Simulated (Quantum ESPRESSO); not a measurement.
Two runs for the Gd L₃ edge of atom 1 in Gd2TeO2 (I4/mmm). Run A: Quantum ESPRESSO XSpectra, LDA, full core hole (charged cell), 10-atom cell with 5.6 Å between holes, 4×3×4 k points, dipole transitions, Lorentzian half width 0.4 eV, without spin-orbit coupling. Run B differs in one choice.

Energy from the lowest empty level; intensity scaled to a mean of 1 over the first 20 eV:

| E (eV) | A | B |
| --- | --- | --- |
| -2.0 | 0.12 | 0.12 |
| -1.5 | 0.16 | 0.16 |
| -1.0 | 0.24 | 0.23 |
| -0.5 | 0.47 | 0.44 |
| 0.0 | 0.88 | 0.82 |
| 0.5 | 1.63 | 1.49 |
| 1.0 | 2.25 | 2.17 |
| 1.5 | 3.59 | 3.01 |
| 2.0 | 3.58 | 3.18 |
| 2.5 | 3.09 | 3.42 |
| 3.0 | 2.31 | 3.20 |
| 3.5 | 1.91 | 2.45 |
| 4.0 | 2.01 | 1.81 |
| 4.5 | 1.68 | 1.39 |
| 5.0 | 1.25 | 1.19 |
| 5.5 | 0.91 | 0.87 |
| 6.0 | 0.72 | 0.72 |
| 6.5 | 0.61 | 0.67 |
| 7.0 | 0.45 | 0.48 |
| 7.5 | 0.37 | 0.40 |
| 8.0 | 0.36 | 0.42 |
| 8.5 | 0.44 | 0.52 |
| 9.0 | 0.53 | 0.53 |
| 9.5 | 0.56 | 0.53 |
| 10.0 | 0.51 | 0.47 |
| 10.5 | 0.58 | 0.58 |
| 11.0 | 0.72 | 0.61 |
| 11.5 | 0.64 | 0.63 |
| 12.0 | 0.56 | 0.59 |
| 12.5 | 0.54 | 0.57 |
| 13.0 | 0.53 | 0.55 |
| 13.5 | 0.61 | 0.62 |
| 14.0 | 0.60 | 0.57 |
| 14.5 | 0.57 | 0.57 |
| 15.0 | 0.53 | 0.51 |
| 15.5 | 0.47 | 0.45 |
| 16.0 | 0.43 | 0.45 |
| 16.5 | 0.47 | 0.47 |
| 17.0 | 0.51 | 0.47 |
| 17.5 | 0.54 | 0.47 |
| 18.0 | 0.57 | 0.54 |
| 18.5 | 0.54 | 0.64 |
| 19.0 | 0.53 | 0.61 |
| 19.5 | 0.58 | 0.52 |
| 20.0 | 0.57 | 0.49 |
| 20.5 | 0.51 | 0.50 |
| 21.0 | 0.46 | 0.47 |
| 21.5 | 0.45 | 0.43 |
| 22.0 | 0.44 | 0.46 |
| 22.5 | 0.44 | 0.47 |
| 23.0 | 0.49 | 0.48 |
| 23.5 | 0.48 | 0.48 |
| 24.0 | 0.42 | 0.45 |
| 24.5 | 0.41 | 0.43 |
| 25.0 | 0.45 | 0.41 |
| 25.5 | 0.44 | 0.46 |
| 26.0 | 0.46 | 0.51 |
| 26.5 | 0.47 | 0.46 |
| 27.0 | 0.48 | 0.49 |
| 27.5 | 0.56 | 0.50 |
| 28.0 | 0.57 | 0.53 |
| 28.5 | 0.54 | 0.53 |
| 29.0 | 0.53 | 0.53 |
| 29.5 | 0.55 | 0.57 |
| 30.0 | 0.59 | 0.55 |
| 30.5 | 0.58 | 0.59 |
| 31.0 | 0.57 | 0.59 |
| 31.5 | 0.59 | 0.56 |
| 32.0 | 0.56 | 0.54 |

**Question.** What was changed?
a) the volume of the cell
b) the size of the supercell
c) the plane-wave cutoff
d) the radius of the reconstruction

(b): run B changes the supercell atoms from 10 to 5, and the k mesh follows the cell. Against the first run the r.m.s. difference is 16 %. Another feature, at 2.7 eV (3.52), becomes the highest below 24 eV; the one at 1.8 eV (3.76) is now at 1.7 eV (3.27). Other settings could leave a like mark; this is the one that was changed.

Measured cost of this study's runs, whether or not they are used above (LDA, Gd2TeO2, cutoff 47 Ry), all on 4 MPI ranks of Arm Neoverse V1, shared host:

| program | run | atoms | k-mesh | core hole | wall time |
| --- | --- | --- | --- | --- | --- |
| Quantum ESPRESSO's pw.x | SCF | 5 | 9×9×9 | – | 2 min |
| Quantum ESPRESSO's pw.x | SCF | 10 | 4×3×4 | FCH | 68 s |
| Quantum ESPRESSO's xspectra.x | absorption spectrum | 10 | 4×3×4 | FCH | 6 min |
| Quantum ESPRESSO's pw.x | SCF (altered settings) | 5 | 5×5×5 | FCH | 26 s |
| Quantum ESPRESSO's xspectra.x | absorption spectrum (altered settings) | 5 | 5×5×5 | FCH | 4.9 min |

Each time is that of one step. Some steps read the files of earlier runs, which need not all be listed here.

[Hosts, paths, dates, database ids (printed as entryN), source tags and the programs' standing remarks are cut or masked in the printed files.]

[Lists of maxima count a maximum above −3 eV only where it reaches 4 % of the highest in the window and stands out from its surroundings by 2 % of it (1.5 % where it reaches 55 %); shoulders and weaker maxima are passed over, and of the rest the first, up to two pre-edge ones and the few strongest are named.]

[This study's Quantum ESPRESSO runs used version 7.5.]
